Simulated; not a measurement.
**Al2O3 (R-3c): As_O, q = +1**

Wanted: the geometry of As_O at charge +1 in Al2O3 (R-3c), and the states that it brings. We take a cell of 80 host atoms with 1 O taken out and 1 As put in.

Main program and level: unnamed code; plane-wave PAW DFT, PBEsol; relaxation and single points of a defect supercell at fixed charge in a uniform background.

**1. The starting structure**

The cell holds 80 atoms: 32 Al, 47 O and 1 As. Cell: a = 10.278 Å, b = 10.278 Å, c = 10.278 Å, α = 55.3°, β = 55.3°, γ = 55.3°. It derives from Al2O3 (space group R-3c). Nearest the centre at fractional (0.625, 0.278, 0.472): As49 at 0.00 Å, Al2 at 1.86 Å, Al41 at 1.86 Å, Al53 at 1.97 Å, Al54 at 1.97 Å, O16 at 2.53 Å, O80 at 2.53 Å, O58 at 2.62 Å. The cell carries charge +1.

Known beforehand: the electronic dielectric constant, (3.29, 3.29, 3.26), and the static one, (9.66, 9.66, 11.75), from a response run on this crystal (DFPT, PBEsol) at that run's own cell.

The cell's shortest repeat is 9.5 Å.

**2. Relaxing the atoms, PBEsol**

Random displacements of about 0.05 Å break the site symmetry at the start, so that the relaxation can reach a distorted minimum if there is one. Forces are taken at one point at (¼, ¼, ¼). The cell holds 1 electron fewer than the neutral one, with a uniform background that keeps it neutral on the whole.

Input file qp1.relax/input.yaml:

```yaml
crystal:
  lattice:
    - [4.77330533, 2.75586912, 8.67524507]
    - [-4.77330533, 2.75586912, 8.67524507]
    - [0.0, -5.51173823, 8.67524507]
  atoms:
    - { symbol: Al, position: [0.3239766, 0.3239766, 0.3239766] }
    - { symbol: Al, position: [0.4260234, 0.4260234, 0.4260234] }
    - { symbol: Al, position: [0.0739766, 0.0739766, 0.0739766] }
    - { symbol: Al, position: [0.1760234, 0.1760234, 0.1760234] }
    - { symbol: O, position: [0.22208415, 0.02791585, 0.375] }
    - { symbol: O, position: [0.47208415, 0.125, 0.27791585] }
    - { symbol: O, position: [0.02791585, 0.375, 0.22208415] }
    - { symbol: O, position: [0.375, 0.22208415, 0.02791585] }
    - { symbol: O, position: [0.125, 0.27791585, 0.47208415] }
    - { symbol: O, position: [0.27791585, 0.47208415, 0.125] }
    - { symbol: Al, position: [0.3239766, 0.3239766, 0.8239766] }
    - { symbol: Al, position: [0.4260234, 0.4260234, 0.9260234] }
    - { symbol: Al, position: [0.0739766, 0.0739766, 0.5739766] }
    - { symbol: Al, position: [0.1760234, 0.1760234, 0.6760234] }
    - { symbol: O, position: [0.22208415, 0.02791585, 0.875] }
    - { symbol: O, position: [0.47208415, 0.125, 0.77791585] }
    - { symbol: O, position: [0.02791585, 0.375, 0.72208415] }
    - { symbol: O, position: [0.375, 0.22208415, 0.52791585] }
    - { symbol: O, position: [0.125, 0.27791585, 0.97208415] }
    - { symbol: O, position: [0.27791585, 0.47208415, 0.625] }
    - { symbol: Al, position: [0.3239766, 0.8239766, 0.3239766] }
    - { symbol: Al, position: [0.4260234, 0.9260234, 0.4260234] }
    - { symbol: Al, position: [0.0739766, 0.5739766, 0.0739766] }
    - { symbol: Al, position: [0.1760234, 0.6760234, 0.1760234] }
    - { symbol: O, position: [0.22208415, 0.52791585, 0.375] }
    - { symbol: O, position: [0.47208415, 0.625, 0.27791585] }
    - { symbol: O, position: [0.02791585, 0.875, 0.22208415] }
    - { symbol: O, position: [0.375, 0.72208415, 0.02791585] }
    - { symbol: O, position: [0.125, 0.77791585, 0.47208415] }
    - { symbol: O, position: [0.27791585, 0.97208415, 0.125] }
    - { symbol: Al, position: [0.3239766, 0.8239766, 0.8239766] }
    - { symbol: Al, position: [0.4260234, 0.9260234, 0.9260234] }
    - { symbol: Al, position: [0.0739766, 0.5739766, 0.5739766] }
    - { symbol: Al, position: [0.1760234, 0.6760234, 0.6760234] }
    - { symbol: O, position: [0.22208415, 0.52791585, 0.875] }
    - { symbol: O, position: [0.47208415, 0.625, 0.77791585] }
    - { symbol: O, position: [0.02791585, 0.875, 0.72208415] }
    - { symbol: O, position: [0.375, 0.72208415, 0.52791585] }
    - { symbol: O, position: [0.125, 0.77791585, 0.97208415] }
    - { symbol: O, position: [0.27791585, 0.97208415, 0.625] }
    - { symbol: Al, position: [0.8239766, 0.3239766, 0.3239766] }
    - { symbol: Al, position: [0.9260234, 0.4260234, 0.4260234] }
    - { symbol: Al, position: [0.5739766, 0.0739766, 0.0739766] }
    - { symbol: Al, position: [0.6760234, 0.1760234, 0.1760234] }
    - { symbol: O, position: [0.72208415, 0.02791585, 0.375] }
    - { symbol: O, position: [0.97208415, 0.125, 0.27791585] }
    - { symbol: O, position: [0.52791585, 0.375, 0.22208415] }
    - { symbol: O, position: [0.875, 0.22208415, 0.02791585] }
    - { symbol: As, position: [0.625, 0.27791585, 0.47208415] }
    - { symbol: O, position: [0.77791585, 0.47208415, 0.125] }
    - { symbol: Al, position: [0.8239766, 0.3239766, 0.8239766] }
    - { symbol: Al, position: [0.9260234, 0.4260234, 0.9260234] }
    - { symbol: Al, position: [0.5739766, 0.0739766, 0.5739766] }
    - { symbol: Al, position: [0.6760234, 0.1760234, 0.6760234] }
    - { symbol: O, position: [0.72208415, 0.02791585, 0.875] }
    - { symbol: O, position: [0.97208415, 0.125, 0.77791585] }
    - { symbol: O, position: [0.52791585, 0.375, 0.72208415] }
    - { symbol: O, position: [0.875, 0.22208415, 0.52791585] }
    - { symbol: O, position: [0.625, 0.27791585, 0.97208415] }
    - { symbol: O, position: [0.77791585, 0.47208415, 0.625] }
    - { symbol: Al, position: [0.8239766, 0.8239766, 0.3239766] }
    - { symbol: Al, position: [0.9260234, 0.9260234, 0.4260234] }
    - { symbol: Al, position: [0.5739766, 0.5739766, 0.0739766] }
    - { symbol: Al, position: [0.6760234, 0.6760234, 0.1760234] }
    - { symbol: O, position: [0.72208415, 0.52791585, 0.375] }
    - { symbol: O, position: [0.97208415, 0.625, 0.27791585] }
    - { symbol: O, position: [0.52791585, 0.875, 0.22208415] }
    - { symbol: O, position: [0.875, 0.72208415, 0.02791585] }
    - { symbol: O, position: [0.625, 0.77791585, 0.47208415] }
    - { symbol: O, position: [0.77791585, 0.97208415, 0.125] }
    - { symbol: Al, position: [0.8239766, 0.8239766, 0.8239766] }
    - { symbol: Al, position: [0.9260234, 0.9260234, 0.9260234] }
    - { symbol: Al, position: [0.5739766, 0.5739766, 0.5739766] }
    - { symbol: Al, position: [0.6760234, 0.6760234, 0.6760234] }
    - { symbol: O, position: [0.72208415, 0.52791585, 0.875] }
    - { symbol: O, position: [0.97208415, 0.625, 0.77791585] }
    - { symbol: O, position: [0.52791585, 0.875, 0.72208415] }
    - { symbol: O, position: [0.875, 0.72208415, 0.52791585] }
    - { symbol: O, position: [0.625, 0.77791585, 0.97208415] }
    - { symbol: O, position: [0.77791585, 0.97208415, 0.625] }
  host:
    repeats: [2, 2, 2]
    atoms:
      - { symbol: Al, position: [0.6479532, 0.6479532, 0.6479532] }
      - { symbol: Al, position: [0.8520468, 0.8520468, 0.8520468] }
      # ... 8 more atoms of the perfect host
total_charge: 1
basis:
  ecutwfc: 420
  xc_grid: 2
hamiltonian:
  xc: pbesol
  pseudopotentials: { kind: paw, paw: { folder: soft_1 }, xc_functional: pbe }
kpoints:
  mp_grid: { grid: [1, 1, 1], shift: [0.25, 0.25, 0.25] }
scf:
  occupations: { method: fixed }
  max_iter: 60
output:
  forces: true
  charged_corrections:
    epsilon: [3.29, 3.29, 3.26]
    static_epsilon: [9.66, 9.66, 11.75]
    defect_position: [0.625, 0.277916, 0.472084]
relax:
  f_tol: 0.02
  max_steps: 80
  random_displacement: { amplitude: 0.05, seed: 9610 }
checkpoint:
  write: "../qp1.relax.run"
  compress: false
  write_wavefunctions: true
  write_every: 100000
```

Started as:

```console
dft run input.yaml --threads 4 --pin off --max-ram 7536MiB --backend cpu --events-out ev --progress --plain --runs-dir out
```

Numbers of over 12 decimals in the logs are rounded to 6 here.

What it wrote:

```text
[... repeated set-up lines and file paths are left out, and long positions are rounded to six places ...]
Engine: dft, aarch64-unknown-linux-gnu
Pseudopotentials: kind: paw
Pseudopotential: Al, paw, valence charge 3, recommended cutoff 420 eV (normal), soft_1/Al.paw
Pseudopotential: O, paw, valence charge 6, recommended cutoff 420 eV (normal), soft_1/O.paw
Pseudopotential: As, paw, valence charge 15, recommended cutoff 420 eV (normal), soft_1/As.paw
Functional definition: PBEsol
  exchange = pbesol_x
  correlation = pbesol_c
Crystal: 80 atoms, lattice volume = 684.717 Å³
Basis set: ecut = 420 eV, 13355 PW (Γ), exchange–correlation on 144×144×144 points (8 copies of the dense FFT grid, shifted against one another)
Bands: 276, of which v1, the nominal top of the filled ones, is band 196 counted from 1 (195 counted from 0)
Symmetry: 1 space group operations
k-points: 1
Non-local potential: Al, projectors of the file, l = 0: 2, l = 1: 2, l = 2: 1
Non-local potential: O, projectors of the file, l = 0: 2, l = 1: 2, l = 2: 1
Non-local potential: As, projectors of the file, l = 0: 2, l = 1: 2, l = 2: 3, l = 3: 1
PAW form: soft (Blöchl's): semilocal exchange-correlation on the pseudo side does not see the compensation charge
PAW frozen core: Al, regenerated for the run's functional, and the local potential with it (the file was generated under x = pbe(κ = 0.804, μ = 0.219515), c = pbe(β = 0.066725))
PAW frozen core: O, regenerated for the run's functional, and the local potential with it (the file was generated under x = pbe(κ = 0.804, μ = 0.219515), c = pbe(β = 0.066725))
PAW frozen core: As, regenerated for the run's functional, and the local potential with it (the file was generated under x = pbe(κ = 0.804, μ = 0.219515), c = pbe(β = 0.066725))
PAW one-centre angular grid: Al, 110 points (default); XC on 64 Gauss nodes
PAW one-centre angular grid: O, 110 points (default); XC on 64 Gauss nodes
PAW one-centre angular grid: As, 590 points (default); XC on 64 Gauss nodes
Initial density: superposition of atomic densities (chi_scale 0.1, normalization cell, long waves kept (reshape's long-wave potential 0.71 eV rms))
Initial wavefunctions: pseudopotential atomic-orbital guess
Functional: x = pbesol(κ = 0.804, μ = 0.123457), c = pbesol(β = 0.046)
SCF iter   1: F=—  HF=-48110.522918 eV  |F-HF|=—  |Δ(HF+E_count)|=         —  Δρ=1.19e-1  dr2=1.25e2  ethr=3.10e-3  ⟨swp⟩=5.0  Hψ=850  notcnv=0  defer=77
preconditioner: auto → Resta (q_TF=auto, 2.486 Å⁻¹)  ε∞=3.4  [insulator: Δε(μ)=0.035 eV  Ē_g=17.974 eV  n_scr=174 (ndim 8)  ℏωp=27.7 eV  f_vac=0.000  ε∞_Penn≈3.4]
SCF iter   2: F=—  HF=-48078.410756 eV  |F-HF|=—  |Δ(HF+E_count)|=    3.21e1  Δρ=4.93e-2  dr2=1.41e1  ethr=3.10e-3  ⟨swp⟩=4.0  Hψ=497  notcnv=0  defer=78
SCF iter   3: F=—  HF=-48074.807540 eV  |F-HF|=—  |Δ(HF+E_count)|=    3.60e0  Δρ=2.55e-2  dr2=2.69e0  ethr=3.10e-3  ⟨swp⟩=2.0  Hψ=488  notcnv=0  defer=77
SCF iter   4: F=—  HF=-48074.343761 eV  |F-HF|=—  |Δ(HF+E_count)|=   4.64e-1  Δρ=1.44e-2  dr2=1.39e0  ethr=6.87e-4  ⟨swp⟩=2.0  Hψ=408  notcnv=0  defer=77
SCF iter   5: F=—  HF=-48074.431726 eV  |F-HF|=—  |Δ(HF+E_count)|=   8.80e-2  Δρ=1.50e-2  dr2=1.62e0  ethr=3.54e-4  ⟨swp⟩=2.0  Hψ=430  notcnv=0  defer=78
SCF iter   6: F=—  HF=-48074.249040 eV  |F-HF|=—  |Δ(HF+E_count)|=   1.83e-1  Δρ=6.99e-3  dr2=3.74e-1  ethr=3.54e-4  ⟨swp⟩=2.0  Hψ=206  notcnv=0  defer=78
SCF iter   7: F=—  HF=-48074.203706 eV  |F-HF|=—  |Δ(HF+E_count)|=   4.53e-2  Δρ=2.47e-3  dr2=4.92e-2  ethr=9.55e-5  ⟨swp⟩=2.0  Hψ=207  notcnv=0  defer=78
SCF iter   8: F=—  HF=-48074.198362 eV  |F-HF|=—  |Δ(HF+E_count)|=   5.34e-3  Δρ=1.33e-3  dr2=1.32e-2  ethr=1.26e-5  ⟨swp⟩=3.0  Hψ=351  notcnv=0  defer=78
SCF iter   9: F=—  HF=-48074.197707 eV  |F-HF|=—  |Δ(HF+E_count)|=   6.55e-4  Δρ=1.42e-3  dr2=1.55e-2  ethr=3.37e-6  ⟨swp⟩=2.0  Hψ=350  notcnv=0  defer=78
SCF iter  10: F=—  HF=-48074.196768 eV  |F-HF|=—  |Δ(HF+E_count)|=   9.40e-4  Δρ=6.18e-4  dr2=3.06e-3  ethr=3.37e-6  ⟨swp⟩=2.0  Hψ=205  notcnv=0  defer=78
SCF iter  11: F=—  HF=-48074.197251 eV  |F-HF|=—  |Δ(HF+E_count)|=   4.84e-4  Δρ=7.59e-4  dr2=4.58e-3  ethr=7.82e-7  ⟨swp⟩=1.0  Hψ=276  notcnv=0  defer=77
SCF iter  12: F=—  HF=-48074.197153 eV  |F-HF|=—  |Δ(HF+E_count)|=   9.83e-5  Δρ=2.45e-4  dr2=4.83e-4  ethr=7.82e-7  ⟨swp⟩=1.0  Hψ=204  notcnv=0  defer=77
SCF iter  13: F=—  HF=-48074.197147 eV  |F-HF|=—  |Δ(HF+E_count)|=   6.30e-6  Δρ=1.37e-4  dr2=1.49e-4  ethr=1.23e-7  ⟨swp⟩=1.0  Hψ=204  notcnv=0  defer=77
SCF iter  14: F=-48074.197144 eV  HF=-48074.197144 eV  |F-HF|=1.99e-9  |Δ(HF+E_count)|=   3.02e-6  Δρ=8.44e-6  dr2=5.01e-7  ethr=2.55e-9  ⟨swp⟩=3.0  Hψ=682  notcnv=0
SCF 1 converged in 14 iterations: F = -48074.197144 eV  dr2 = 5.01e-7
  greatest PAW one-centre occupation: 0.999 electrons in one spin orbital (limit 2), on the As atom at site 48 (counted from 0), in its partial waves of l = 2
relax step   1: F+E_penalty+E_count = -48074.19714362 eV  Δ(F+E_penalty+E_count) = +0.000e0 eV  max|allowed force component| = 1.139e1 eV/Å  Δτ_max = 0.0000 Å  (14 SCF iters, dr2 threshold 1.00e-5 eV, accepted)
[... the SCF cycles and remarks between the steps are left out from here to the last step ...]
relax step   2: F+E_penalty+E_count = -48080.88199288 eV  Δ(F+E_penalty+E_count) = -6.685e0 eV  max|allowed force component| = 4.413e0 eV/Å  Δτ_max = 0.1948 Å  (8 SCF iters, dr2 threshold 1.00e-4 eV, accepted)
relax step   3: F+E_penalty+E_count = -48083.82330735 eV  Δ(F+E_penalty+E_count) = -2.941e0 eV  max|allowed force component| = 1.051e0 eV/Å  Δτ_max = 0.2000 Å  (7 SCF iters, dr2 threshold 1.00e-4 eV, accepted)
relax step   4: F+E_penalty+E_count = -48083.88847798 eV  Δ(F+E_penalty+E_count) = -6.517e-2 eV  max|allowed force component| = 7.220e-1 eV/Å  Δτ_max = 0.2000 Å  (6 SCF iters, dr2 threshold 6.91e-5 eV, accepted)
relax step   5: F+E_penalty+E_count = -48084.03744105 eV  Δ(F+E_penalty+E_count) = -1.490e-1 eV  max|allowed force component| = 1.766e-1 eV/Å  Δτ_max = 0.1032 Å  (6 SCF iters, dr2 threshold 3.26e-5 eV, accepted)
relax step   6: F+E_penalty+E_count = -48084.04901510 eV  Δ(F+E_penalty+E_count) = -1.157e-2 eV  max|allowed force component| = 1.422e-1 eV/Å  Δτ_max = 0.0137 Å  (6 SCF iters, dr2 threshold 1.95e-6 eV, accepted)
relax step   7: F+E_penalty+E_count = -48084.05112924 eV  Δ(F+E_penalty+E_count) = -2.114e-3 eV  max|allowed force component| = 2.871e-1 eV/Å  Δτ_max = 0.0505 Å  (6 SCF iters, dr2 threshold 1.26e-6 eV, accepted)
relax step   8: F+E_penalty+E_count = -48084.05786471 eV  Δ(F+E_penalty+E_count) = -6.735e-3 eV  max|allowed force component| = 7.574e-2 eV/Å  Δτ_max = 0.0201 Å  (4 SCF iters, dr2 threshold 5.35e-5 eV, accepted)
relax step   9: F+E_penalty+E_count = -48084.05906405 eV  Δ(F+E_penalty+E_count) = -1.199e-3 eV  max|allowed force component| = 5.610e-2 eV/Å  Δτ_max = 0.0052 Å  (6 SCF iters, accepted)
relax step  10: F+E_penalty+E_count = -48084.06025543 eV  Δ(F+E_penalty+E_count) = -1.191e-3 eV  max|allowed force component| = 5.592e-2 eV/Å  Δτ_max = 0.0117 Å  (7 SCF iters, accepted)
relax step  11: F+E_penalty+E_count = -48084.06428811 eV  Δ(F+E_penalty+E_count) = -4.033e-3 eV  max|allowed force component| = 1.103e-1 eV/Å  Δτ_max = 0.0418 Å  (7 SCF iters, dr2 threshold 1.72e-6 eV, accepted)
relax step  12: F+E_penalty+E_count = -48084.06056547 eV  Δ(F+E_penalty+E_count) = +3.723e-3 eV  max|allowed force component| = 6.426e-1 eV/Å  Δτ_max = 0.1952 Å  (7 SCF iters, dr2 threshold 1.21e-5 eV, rejected (line search))
relax step  13: F+E_penalty+E_count = -48084.09009312 eV  Δ(F+E_penalty+E_count) = -2.581e-2 eV  max|allowed force component| = 2.345e-1 eV/Å  Δτ_max = 0.0942 Å  (9 SCF iters, accepted)
relax step  14: F+E_penalty+E_count = -48084.10626003 eV  Δ(F+E_penalty+E_count) = -1.617e-2 eV  max|allowed force component| = 4.509e-1 eV/Å  Δτ_max = 0.0890 Å  (6 SCF iters, dr2 threshold 5.50e-5 eV, accepted)
relax step  15: F+E_penalty+E_count = -48084.15763557 eV  Δ(F+E_penalty+E_count) = -5.138e-2 eV  max|allowed force component| = 2.071e-1 eV/Å  Δτ_max = 0.0807 Å  (5 SCF iters, dr2 threshold 1.00e-4 eV, accepted)
relax step  16: F+E_penalty+E_count = -48084.16759828 eV  Δ(F+E_penalty+E_count) = -9.963e-3 eV  max|allowed force component| = 1.547e-1 eV/Å  Δτ_max = 0.0361 Å  (5 SCF iters, dr2 threshold 9.06e-6 eV, accepted)
relax step  17: F+E_penalty+E_count = -48084.17045924 eV  Δ(F+E_penalty+E_count) = -2.861e-3 eV  max|allowed force component| = 3.329e-2 eV/Å  Δτ_max = 0.0170 Å  (5 SCF iters, dr2 threshold 5.05e-6 eV, accepted)
SCF iter   1: F=—  HF=-48084.170691 eV  |F-HF|=—  |Δ(HF+E_count)|=         —  Δρ=3.70e-4  dr2=7.90e-4  ethr=4.09e-6  ⟨swp⟩=5.0  Hψ=490  notcnv=0  defer=78
SCF iter   2: F=—  HF=-48084.170489 eV  |F-HF|=—  |Δ(HF+E_count)|=   2.02e-4  Δρ=1.74e-4  dr2=1.64e-4  ethr=2.02e-7  ⟨swp⟩=2.0  Hψ=481  notcnv=0  defer=77
SCF iter   3: F=—  HF=-48084.170438 eV  |F-HF|=—  |Δ(HF+E_count)|=   5.06e-5  Δρ=5.67e-5  dr2=1.53e-5  ethr=4.17e-8  ⟨swp⟩=2.0  Hψ=397  notcnv=0  defer=76
SCF iter   4: F=—  HF=-48084.170903 eV  |F-HF|=—  |Δ(HF+E_count)|=   4.65e-4  Δρ=2.23e-5  dr2=2.49e-6  ethr=3.89e-9  ⟨swp⟩=2.0  Hψ=385  notcnv=0  defer=76
SCF iter   5: F=—  HF=-48084.170903 eV  |F-HF|=—  |Δ(HF+E_count)|=   4.04e-7  Δρ=6.56e-6  dr2=2.40e-7  ethr=6.36e-10  ⟨swp⟩=2.0  Hψ=396  notcnv=0  defer=76
SCF iter   6: F=-48084.170902 eV  HF=-48084.170902 eV  |F-HF|=7.52e-9  |Δ(HF+E_count)|=   4.56e-8  Δρ=2.09e-6  dr2=2.49e-8  ethr=2.55e-11  ⟨swp⟩=4.0  Hψ=782  notcnv=0
SCF 18 converged in 6 iterations: F = -48084.170902 eV  dr2 = 2.49e-8
relax step  18: F+E_penalty+E_count = -48084.17090249 eV  Δ(F+E_penalty+E_count) = -4.433e-4 eV  max|allowed force component| = 1.571e-2 eV/Å  Δτ_max = 0.0066 Å  (6 SCF iters, accepted)
NSCF: frozen V_eff on 1 k-points
the band table was solved once a step of the walk had ended and its energy, with any forces and stress, was formed, with the checks that follow a solve (1401 applications of the Hamiltonian). They found nothing against the state; [...]
SCF converged after 6 iterations
Free energy (F): -48084.170902 eV
Harris-Foulkes:  -48084.170902 eV  (|F-HF|=7.52e-9)
Internal energy: -48084.170902 eV  (E = F + TS)
E sigma→0 (E₀):  -48084.170902 eV
Fermi energy:    9.938020 eV
--- Per-component energies (eV) ---
  E_band       = 314.338038
  E_kinetic    = 9032.522197
  E_local      = -17415.038976  (includes V_loc(G=0)·N_el)
  E_nonlocal   = 2387.169763
  E_hartree    = 7000.662437
  E_xc         = -4678.623666
  E_vxc        = -5396.084855  (∫ρ·V_xc dr)
  E_paw        = -23994.049423  (= ΣΔE_a)
  E_vpaw       = -2295.591657  (= ΣTr[D̂ρ^β])
  E_aug_tail   = 0.037162  (compensation charges beyond the density's cutoff)
  E_ewald      = -20420.087810
  E_core_change = 3.237412  (= ΣΔE_core)
  E_smearing   = -0.000000  (= −TS)
  E_closure    = -0.000000  (closes the sum)
  E_deformation_potential = 18.890637  (in the stress; not in F)
  Σ components = -48084.170902   (vs F -48084.170902, Δ=0.00e0)
--- Forces (eV/Å), atoms counted from 1 ---
  atom   1  Al    -0.00104319     0.00895361     0.00678229
  atom   2  Al    -0.00685463     0.00064366     0.00114206
  [... 13 atoms left out ...]
  atom  16  O     -0.00188229     0.00690668    -0.00011138
  [... 1 atom left out ...]
  atom  18  O      0.00310264     0.00381969     0.00459413
  [... 22 atoms left out ...]
  atom  41  Al     0.00805459     0.00146532    -0.00715266
  [... 3 atoms left out ...]
  atom  45  O      0.00783578    -0.00229563    -0.00986098
  [... 3 atoms left out ...]
  atom  49  As     0.00023423    -0.00995093     0.01290658
  [... 3 atoms left out ...]
  atom  53  Al     0.00609185     0.01243241    -0.00820235
  atom  54  Al    -0.01549969     0.00948271     0.00166323
  [... 3 atoms left out ...]
  atom  58  O      0.00170172     0.00093938     0.00099454
  [... 21 atoms left out ...]
  atom  80  O      0.00428143    -0.00193329    -0.00080647
  max |Σ_I F_I| component: 5.23e-5 eV/Å
--- Charged-cell corrections in eV (Makov–Payne, q = +1.000 e, ε = [9.660, 9.660, 11.750]) ---
  F (periodic)     = -48084.170902  (uncorrected; the corrections below are reported, never added to it)
  E_corr1          = +0.228800  (monopole, q²α_M/2ε̄L, of the cell on which ε is isotropic)
  F Makov-Payne    = -48083.942103  (F + E_corr1; no measured alignment; for a localised charge, not one spread in a band: unchecked)
  no potential alignment in this run, which stands beside a crystal: run the host's input off dft write-host-input, and read the two finished runs by dft place-levels (neither reads a slab, a wire or a sheet, whose cell leaves a vacuum)
--- Band table (eV) ---
  k-point 0: bands = ["-24.5677", "-24.4684", "-24.4476", "-24.1385", [... 268 left out ...] "20.6750", "20.7185", "20.8035", "20.8498"]
--- Relaxed structure (18 steps of the walk, 17 accepted, 0 SCFs on fresh bases) ---
  F+E_penalty+E_count = -48084.17090249 eV   max|allowed force component| = 1.571e-2 eV/Å
  atoms:
    - { symbol: Al, position: [0.320589, 0.318007, 0.328996] }
    - { symbol: Al, position: [0.380343, 0.466414, 0.414398] }
    [... 13 atoms left out ...]
    - { symbol: O, position: [0.466737, 0.112416, 0.790543] }
    [... 1 atom left out ...]
    - { symbol: O, position: [0.362722, 0.221000, 0.530851] }
    [... 22 atoms left out ...]
    - { symbol: Al, position: [0.862535, 0.333066, 0.294689] }
    [... 3 atoms left out ...]
    - { symbol: O, position: [0.715267, 0.036464, 0.382416] }
    [... 3 atoms left out ...]
    - { symbol: As, position: [0.610978, 0.314215, 0.466718] }
    [... 3 atoms left out ...]
    - { symbol: Al, position: [0.554635, 0.067472, 0.591819] }
    - { symbol: Al, position: [0.709629, 0.142645, 0.684217] }
    [... 3 atoms left out ...]
    - { symbol: O, position: [0.888947, 0.218490, 0.526856] }
    [... 21 atoms left out ...]
    - { symbol: O, position: [0.785250, 0.957425, 0.635589] }
```

It took 4.1 min on 4 threads of Arm Neoverse N1, shared host; peak memory 1.4 GiB; 15 min of CPU time.

[end of part 1 of 2]

[Logs are printed without paths, hosts, clocks, repeated set-up lines and the standing remarks that a program may print on its own settings, such as how far it seeks lower states.]

[Hosts, paths, dates, database ids (printed as entryN), source tags and the programs' standing remarks are cut or masked in the printed files.]

[A defect's name tells the site on which it was built; relaxed atoms can leave that site.]

[For some hosts the program warned that the k-mesh of the response run may be too coarse for force constants and the static dielectric constant; such warnings are not shown here.]
